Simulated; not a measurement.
**Where V_H puts its levels in the gap of AlH3 (R-3c)**

Charge states of V_H in AlH3 (R-3c), set against the band edges. Model: a cell of 64 host atoms with 1 H taken out.

Program: an electronic-structure code. Level of theory: place-levels on r2SCAN runs: charge-transition levels and formation energies with image-charge correction and potential alignment at the atomic sites. Results are calculated unless marked as measured.

### Step 1. The structure

The cell holds 63 atoms: 16 Al and 47 H. Its edges and angles: a = 9.364 Å, b = 9.364 Å, c = 9.364 Å, α = 56.5°, β = 56.5°, γ = 56.5°. It derives from AlH3 (space group R-3c). Nearest the centre at fractional (0.375, 0.561, 0.689): Al57 at 1.71 Å, Al25 at 1.71 Å, H28 at 2.41 Å, H23 at 2.41 Å, H30 at 2.41 Å, H13 at 2.41 Å, H55 at 2.42 Å, H27 at 2.42 Å.

Known beforehand: the electronic dielectric constant, (4.62, 4.62, 4.82), and the static one, (11.29, 11.29, 13.67), computed on the host (DFPT, PBEsol).

The cell's shortest repeat is 8.9 Å.

### Step 2. Charge states

A transition level is the Fermi level at which two charge states cost the same, so each charge needs its own total energy, at its own relaxed structure.

Each atom starts 0.05 Å or so off its site in a random direction: a symmetric start keeps its symmetry, and would miss off-centre moves and Jahn–Teller distortions. Forces are taken at the zone centre alone. The cell holds 1 electron more than the neutral one, with a uniform background that keeps it neutral on the whole.

One of the inputs; charge, spin and start change from state to state.

The input, qm1.relax/input.yaml:

```yaml
crystal:
  lattice:
    - [4.43282731, 2.55929407, 7.84086129]
    - [-4.43282731, 2.55929407, 7.84086129]
    - [0.0, -5.11858805, 7.84086132]
  atoms:
    - { symbol: Al, position: [0.25, 0.25, 0.25] }
    - { symbol: Al, position: [0.0, 0.0, 0.0] }
    - { symbol: H, position: [0.18866411, 0.375, 0.06133589] }
[... 5 atom lines left out ...]
    - { symbol: Al, position: [0.25, 0.25, 0.75] }
[... 3 atom lines left out ...]
    - { symbol: H, position: [0.43866411, 0.31133589, 0.625] }
    - { symbol: H, position: [0.125, 0.43866411, 0.81133589] }
[... 3 atom lines left out ...]
    - { symbol: Al, position: [0.0, 0.5, 0.0] }
[... 4 atom lines left out ...]
    - { symbol: H, position: [0.31133589, 0.625, 0.43866411] }
[... 1 atom line left out ...]
    - { symbol: Al, position: [0.25, 0.75, 0.75] }
[... 1 atom line left out ...]
    - { symbol: H, position: [0.18866411, 0.875, 0.56133589] }
    - { symbol: H, position: [0.43866411, 0.81133589, 0.625] }
    - { symbol: H, position: [0.125, 0.93866411, 0.81133589] }
    - { symbol: H, position: [0.31133589, 0.625, 0.93866411] }
    - { symbol: H, position: [0.06133589, 0.68866411, 0.875] }
[... 5 atom lines left out ...]
    - { symbol: H, position: [0.625, 0.43866411, 0.31133589] }
[... 2 atom lines left out ...]
    - { symbol: Al, position: [0.75, 0.25, 0.75] }
[... 1 atom line left out ...]
    - { symbol: H, position: [0.68866411, 0.375, 0.56133589] }
[... 2 atom lines left out ...]
    - { symbol: H, position: [0.625, 0.43866411, 0.81133589] }
[... 1 atom line left out ...]
    - { symbol: H, position: [0.56133589, 0.18866411, 0.875] }
[... 1 atom line left out ...]
    - { symbol: Al, position: [0.5, 0.5, 0.0] }
[... 5 atom lines left out ...]
    - { symbol: H, position: [0.56133589, 0.68866411, 0.375] }
[... 1 atom line left out ...]
    - { symbol: Al, position: [0.5, 0.5, 0.5] }
[... 5 atom lines left out ...]
    - { symbol: H, position: [0.56133589, 0.68866411, 0.875] }
  host:
    repeats: [2, 2, 2]
    atoms:
      - { symbol: Al, position: [0.5, 0.5, 0.5] }
      - { symbol: Al, position: [0.0, 0.0, 0.0] }
      # ... 6 more atoms of the perfect host
total_charge: -1
basis:
  ecutwfc: 500
  xc_grid: 2
hamiltonian:
  xc: r2scan
kpoints:
  mp_grid: { grid: [1, 1, 1] }
scf:
  occupations: { method: fixed }
  max_iter: 80
output:
  forces: true
  charged_corrections:
    epsilon: [4.62, 4.62, 4.82]
    static_epsilon: [11.29, 11.29, 13.67]
    defect_position: [0.375, 0.55869, 0.69131]
relax:
  f_tol: 0.03
  max_steps: 80
  random_displacement: { amplitude: 0.05, seed: 4256 }
checkpoint:
  write: "../qm1.relax.run"
  compress: false
  write_wavefunctions: true
  write_every: 100000
```

The run is started by

```bash
> dft run input.yaml --threads 2 --pin off --max-ram 3768MiB --backend cpu --events-out ev --progress --plain --runs-dir out
```

Defect states can disperse in a cell of this size, so the energy is taken again at a 2×2×2 shifted mesh, on the relaxed structure.

The run of this state that the levels use, under r2SCAN:

The input, qm1.point/input.yaml:

```yaml
crystal:
  checkpoint: "../qm1.relax.run"
  host: checkpoint
total_charge: -1
basis:
  ecutwfc: 500
  xc_grid: 2
hamiltonian:
  xc: r2scan
kpoints:
  mp_grid: { grid: [2, 2, 2], shift: [0.5, 0.5, 0.5] }
scf:
  occupations: { method: fermi_dirac, width: 0.01 }
  max_iter: 80
output:
  forces: true
  eigenvalues: true
  charged_corrections:
    epsilon: [4.62, 4.62, 4.82]
    static_epsilon: [11.29, 11.29, 13.67]
    defect_position: [0.375, 0.55869, 0.69131]
  eigenstates: { localisation: true }
  populations: true
  band_densities: [{ bands: [v1, v1] }, { bands: [c1, c1] }]
  write_density: true
  write_potential: true
  volumetric_format: npy
checkpoint:
  read: "../qm1.relax.run"
  write: "../qm1.point.run"
  compress: false
  write_wavefunctions: false
  write_every: 100000
```

Relaxations under r2SCAN at the zone centre alone; times on 2 threads of Arm Neoverse V2, shared host:

```
charge  moment (μB)  occupations    outcome  steps  largest displacement against the far atoms (Å)  time
    −1            0        fixed  converged      8                                            0.32  63 s
     0            1        fixed  converged      4                                            0.07  90 s
    +1            0        fixed  converged      5                                            0.32  39 s
```

Single points under r2SCAN at a 2×2×2 shifted mesh; times on 2 threads of Arm Neoverse V2, shared host:

```
charge  moment (μB)  occupations    outcome     time
    −1            0  fermi-dirac  converged     44 s
     0            1  fermi-dirac  converged  2.3 min
    +1            0  fermi-dirac  converged     45 s
```

Distances (Å) from the ideal centre to the nearest atoms after relaxation with r2SCAN:

```
charge  moment (μB)       1.       2.      3.      4.      5.      6.
    −1            0  Al 1.39  Al 1.40  H 2.41  H 2.41  H 2.42  H 2.43
     0            1  Al 1.66  Al 1.67  H 2.35  H 2.35  H 2.39  H 2.39
    +1            0  Al 2.02  Al 2.03  H 2.30  H 2.31  H 2.34  H 2.34
```

### Step 3. Levels against the band edges, r2SCAN

A charged cell interacts with its images and the background, and its potential has another zero than the host's. place-levels removes the first by a point-charge model, screened by the static dielectric constant since the ions have relaxed around the charge, and the second by comparing potentials at atoms far from the defect.

The host is a run of the defect-free crystal in the same cutoffs, grids and k-points, so that basis and sampling errors cancel in part in the differences. The host is run in a cell of 8 atoms on a matching mesh. Its band edges are searched through the zone by a band path, so the gap is smaller than, or equal to, that on the mesh. Chemical potentials are energies per atom of H (H2 molecule), run with the same functional and cutoff.

The input, levels.point.yaml:

```yaml
host:
  run: host.point.run
states: [qm1.point.run, q0_M1.point.run, qp1.point.run]
geometry_from:
  qm1.point.run: qm1.relax.run
  q0_M1.point.run: q0_M1.relax.run
  qp1.point.run: qp1.relax.run
  host.point.run: host.relax.run
chemical_potentials:
  H:
    energy: -15.945667
    dataset: "<sha256 of the dataset>"
```

The run is started by

```bash
> dft place-levels levels.point.yaml -- --threads 2 --pin off --max-ram 3768MiB
```

Numbers of over 12 decimals in the logs are rounded to 6 here.

Output:

```text
[... repeated set-up lines and file paths are left out, and long positions are rounded to six places ...]
(+1/0) 2.811 eV above the valence edge, 0.222 eV under the conduction edge
(0/-1) 2.962 eV above the valence edge, 0.070 eV under the conduction edge
formation energy of charge +1: -1.384 eV with the Fermi level at the valence edge
formation energy of charge 0: +1.426 eV with the Fermi level at the valence edge
formation energy of charge -1: +4.388 eV with the Fermi level at the valence edge
  edges by r2scan, gap 3.032 eV; the host is sampled to repeats of 17.73 Å
  the defect's cells are sampled to repeats of 17.73 Å, like sampling
  charge +1: -9402.6270 eV with its correction of +0.149 eV, at epsilon [11.29, 11.29, 13.67], aligned at sites: -0.0641 eV, mean over 4 atomic sites at or beyond 4.43 Å from the defect at [0.3750, 0.5587, 0.6913], with +0.000000 for the charge's moments and [...]
  charge 0: +0.000 eV for its dipole among its images, +0.000 omitted
  charge -1: -9395.1548 eV with its correction of +0.213 eV, at epsilon [11.29, 11.29, 13.67], aligned at sites: -0.0002 eV, mean over 4 atomic sites at or beyond 4.43 Å from the defect at [0.3750, 0.5587, 0.6913], with +0.000000 for the charge's moments and [...]
  of states[2] (qp1.point.run): how wide its charge is, is not read beside other atoms or cores, and a band state would take no correction. [...]
  of states[1] (q0_M1.point.run): its alignment with the host at atomic sites is doubtful: the cell is too small to show whether the defect's potential has decayed: take a larger one; [...]
  of states[0] (qm1.point.run): how wide its charge is, is not read beside other atoms or cores, and a band state would take no correction. [...]
```

Elapsed: 0.16 s, on 2 threads of Arm Neoverse V2, shared host.

Under r2SCAN the gap is 3.03 eV, (+1/0) 2.81, (0/−1) 2.96 eV.

Levels between the charges placed, in eV above the valence top:

```
        gap (eV)  (+1/0)  (0/−1)
r2SCAN      3.03    2.81    2.96
```

Corrections by state:

```
charge  moment (μB)  image terms and alignment (eV)  band filling (eV)                                  ε used  over the lowest of its charge, as the program ranks them, band filling apart (eV)
    +1          0.0                           0.149                  -  principal values (11.29, 11.29, 13.67)                                                                              0.000
     0          1.0                           0.000                  -                                       -                                                                              0.000
    −1          0.0                           0.213                  -  principal values (11.29, 11.29, 13.67)                                                                              0.000
```

From the program's caveats on the states, each cut to its opening words:

- charge +1, −1: how wide its charge is, is not read beside other atoms or cores, and a band state would take no correction
- charge +1, 0 (1 μB), −1: its alignment with the host at atomic sites is doubtful: the cell is too small to show whether the defect's potential has decayed: take a larger one
- charge +1: its sublattices stand up to 0.0139 Å off the host's, which by the two runs' forces adds about +0.02 eV to its energy against the host's, and moves the band [...]
- charge 0 (1 μB), −1: its alignment with the host at atomic sites is doubtful: the bonds of the host's hydrogens, which are not read, differ in the charged cell from the host's by [...]
- charge 0 (1 μB): its sublattices stand up to 0.0162 Å off the host's, which by the two runs' forces adds about +0.03 eV to its energy against the host's, and moves the band [...]
- charge 0 (1 μB): flagged: stability check not made
- charge −1: the host's ions (past the first shell or, of a walk that freed a part, those that it held) aren't shown at rest: they stand up to 0.161 Å off their sites, 0.08 [...]
- charge −1: its sublattices stand up to 0.0191 Å off the host's, which by the two runs' forces adds about +0.04 eV to its energy against the host's, and moves the band [...]

The host's formation energy from the elements is -0.067 eV per atom; it sets how far the chemical potentials can move.

Limit set by the element alone; other compounds of these elements are not counted. Chemical potentials from the elements' reference states: Al 0.00 eV, H -0.09 eV. Formation energy by charge state (Al-rich; gap 3.03 eV):

```
charge  at valence top (eV)  at conduction bottom (eV)  correction included (eV)
    +1                -1.47                       1.56                      0.15
     0                 1.34                       1.34                      0.00
    −1                 4.30                       1.27                      0.21
```

| Fermi level (eV) | lowest formation energy (eV) |
| --- | --- |
| 0.00 | -1.47 |
| 0.28 | -1.20 |
| 0.55 | -0.92 |
| 0.83 | -0.65 |
| 1.10 | -0.37 |
| 1.38 | -0.10 |
| 1.66 | 0.18 |
| 1.93 | 0.46 |
| 2.21 | 0.73 |
| 2.48 | 1.01 |
| 2.76 | 1.28 |
| 3.03 | 1.27 |

Limit set by the element alone; other compounds of these elements are not counted. Chemical potentials from the elements' reference states: H 0.00 eV, Al -0.27 eV. Formation energy by charge state (H-rich; gap 3.03 eV):

```
charge  at valence top (eV)  at conduction bottom (eV)  correction included (eV)
    +1                -1.38                       1.65                      0.15
     0                 1.43                       1.43                      0.00
    −1                 4.39                       1.36                      0.21
```

| Fermi level (eV) | lowest formation energy (eV) |
| --- | --- |
| 0.00 | -1.38 |
| 0.28 | -1.11 |
| 0.55 | -0.83 |
| 0.83 | -0.56 |
| 1.10 | -0.28 |
| 1.38 | -0.01 |
| 1.66 | 0.27 |
| 1.93 | 0.55 |
| 2.21 | 0.82 |
| 2.48 | 1.10 |
| 2.76 | 1.37 |
| 3.03 | 1.36 |

### Step 4. Effect of the sampling

The relaxations' own energies give the levels at their sampling, for comparison.

The input, levels.relax_mesh.yaml:

```yaml
host:
  run: host.relax.run
states: [qm1.relax.run, q0_M1.relax.run, qp1.relax.run]
chemical_potentials:
  H:
    energy: -15.945667
    dataset: "<sha256 of the dataset>"
```

The run is started by

```bash
> dft place-levels levels.relax_mesh.yaml -- --threads 2 --pin off --max-ram 3768MiB
```

Output:

```text
(+1/0) 2.875 eV above the valence edge, 0.138 eV under the conduction edge
(0/-1) 3.026 eV above the valence edge, in the conduction band
formation energy of charge +1: -1.411 eV with the Fermi level at the valence edge
formation energy of charge 0: +1.464 eV with the Fermi level at the valence edge
formation energy of charge -1: +4.490 eV with the Fermi level at the valence edge
  edges by r2scan, gap 3.013 eV; the host is sampled to repeats of 8.87 Å
[... the lines on each state left out ...]
```

Elapsed: 0.09 s, on 2 threads.

Levels between neighbouring charges, in eV above the valence top:

```
                       gap (eV)  (+1/0)  (0/−1)
the zone centre alone      3.01    2.87    3.03
 a 2×2×2 shifted mesh      3.03    2.81    2.96
```

Going from the zone centre alone to a 2×2×2 shifted mesh moves the levels that carry no band-filling term by up to 0.06 eV and formation energies against the elements by up to 0.10 eV.

### Step 5. place-levels, PBEsol

PBEsol on the same structure is run to see how far the result rests on the functional, though not on the errors that semilocal functionals share; the sampling changes too, to the zone centre alone, so differences hold both changes.

qm1.pbesol/input.yaml, as its differences from qm1.point/input.yaml of step 2:

```diff
@@ -5,8 +5,8 @@
 basis:
-  ecutwfc: 500
+  ecutwfc: 420
   xc_grid: 2
 hamiltonian:
-  xc: r2scan
+  xc: pbesol
 kpoints:
-  mp_grid: { grid: [2, 2, 2], shift: [0.5, 0.5, 0.5] }
+  mp_grid: { grid: [1, 1, 1] }
 scf:
@@ -27,5 +27,5 @@
   volumetric_format: npy
+  elf: true
 checkpoint:
-  read: "../qm1.relax.run"
-  write: "../qm1.point.run"
+  write: "../qm1.pbesol.run"
   compress: false
```

Wall time 4.4 s (2 threads); peak memory 0.54 GiB; 8.3 s of CPU time.

The input, levels.pbesol.yaml:

```yaml
host:
  run: host.pbesol.run
states: [qm1.pbesol.run, q0_M1.pbesol.run, qp1.pbesol.run]
geometry_from:
  qm1.pbesol.run: qm1.relax.run
  q0_M1.pbesol.run: q0_M1.relax.run
  qp1.pbesol.run: qp1.relax.run
  host.pbesol.run: host.relax.run
chemical_potentials:
  H:
    energy: -15.609288
    dataset: "<sha256 of the dataset>"
```

The run is started by

```bash
> dft place-levels levels.pbesol.yaml -- --threads 2 --pin off --max-ram 3768MiB
```

Output:

```text
(+1/0) 2.489 eV above the valence edge, in the conduction band; not on the lower envelope
(0/-1) 2.377 eV above the valence edge, in the conduction band; not on the lower envelope
(+1/-1) 2.433 eV above the valence edge, in the conduction band: charges between them are lowest nowhere
formation energy of charge +1: -1.137 eV with the Fermi level at the valence edge
formation energy of charge 0: +1.351 eV with the Fermi level at the valence edge
formation energy of charge -1: +3.728 eV with the Fermi level at the valence edge
  edges by pbesol, gap 2.170 eV; the host is sampled to repeats of 8.87 Å
[... the lines on each state left out ...]
```

The job ended after 0.16 s (2 threads).

Under PBEsol the gap is 2.17 eV, (+1/0) 2.49 (outside the gap), (0/−1) 2.38 (outside the gap) eV.

### Step 6. Another choice

In this try the input is made faulty on purpose, to show what that does.

Another version of the file is tried.

levels.try0.yaml is levels.point.yaml with these lines changed:

```diff
+defect_position:
+  qm1.point.run: [0.875, 0.0587, 0.1913]
+  qp1.point.run: [0.875, 0.0587, 0.1913]
```

The run is started by

```bash
> dft place-levels levels.try0.yaml -- --threads 2 --pin off --max-ram 3768MiB
```

Output:

```text
Error: states: the alignment at the far atoms does not stand for every charged run (states[0] (qm1.point.run): no potential alignment: what the cell's atoms and the host's sites leave over but for strayed atoms and the sites that these left (strays included: [...]
```

The job ended after 0.15 s (2 threads of Arm Neoverse V2, shared host).

The change: the charge placed away from the defect.

The command refused this file.

### Step 7. Side by side

Levels between neighbouring charges, in eV above each run's own valence top:

```
                                                gap (eV)  (+1/0)  (0/−1)  CPU time a state at this stage (restarts are quicker than cold starts)
                    r2SCAN, 2×2×2 shifted mesh      3.03    2.81    2.96                                                                 2.5 min
PBEsol on r2SCAN structures, zone centre alone      2.17    2.49    2.38                                                                    19 s
```

### Step 8. Outcome

| Quantity | Value |
| --- | --- |
| gap of the host | 3.03 eV (r2SCAN) |
| level (plus 1/0) | 2.81 eV above the valence top |
| level (0/minus 1) | 2.96 eV above the valence top |
| lowest of the charges placed, just above the valence top (0.02 eV) | +1 |
| lowest of the charges placed, just below the conduction bottom (0.02 eV) | −1 |
| lowest formation energy at mid-gap of the charges run, Al-rich | 0.04 eV |
| lowest formation energy at mid-gap of the charges run, H-rich | 0.13 eV |

Of the charges placed (−1, 0 and +1), the lowest changes at 2.81 eV (+1/0) and 2.96 eV (0/−1) above the valence top, in a gap of 3.03 eV. (0/−1) lies nearer to a band edge than the share of the finite-size correction in it (0.21 eV), and that correction holds for a localised charge alone. (0/−1) lies 0.07 eV from a band edge, less than the doubt on such levels. Charges above +1 and below −1 were not placed, so these runs say nothing of levels that involve them. States placed: +1 at 0 μB; 0 at 1 μB; −1 at 0 μB. Other spin states or structures, where not listed, weren't placed. Going from the zone centre alone to a 2×2×2 shifted mesh moves the levels that carry no band-filling term by up to 0.06 eV and formation energies against the elements by up to 0.10 eV. The program doubts the alignment of potentials for at least one state, a sign that the cell is small. Keep in mind: the images are only 8.9 Å apart; r2SCAN makes the gap too small and tends to spread out bound carriers; force components of up to 0.15 eV/Å remain in a run at the final settings.

[Logs are printed without paths, hosts, clocks, repeated set-up lines and the standing remarks that a program may print on its own settings, such as how far it seeks lower states.]

[Hosts, paths, dates, database ids (printed as entryN), source tags and the programs' standing remarks are cut or masked in the printed files.]

[Where a table of states has a column of steps, it counts the stored structures, which are thinned; the runs took as many ionic steps or more.]

[A defect's name tells the site on which it was built; relaxed atoms can leave that site.]

[For some hosts the program warned that the k-mesh of the response run may be too coarse for force constants and the static dielectric constant; such warnings are not shown here.]
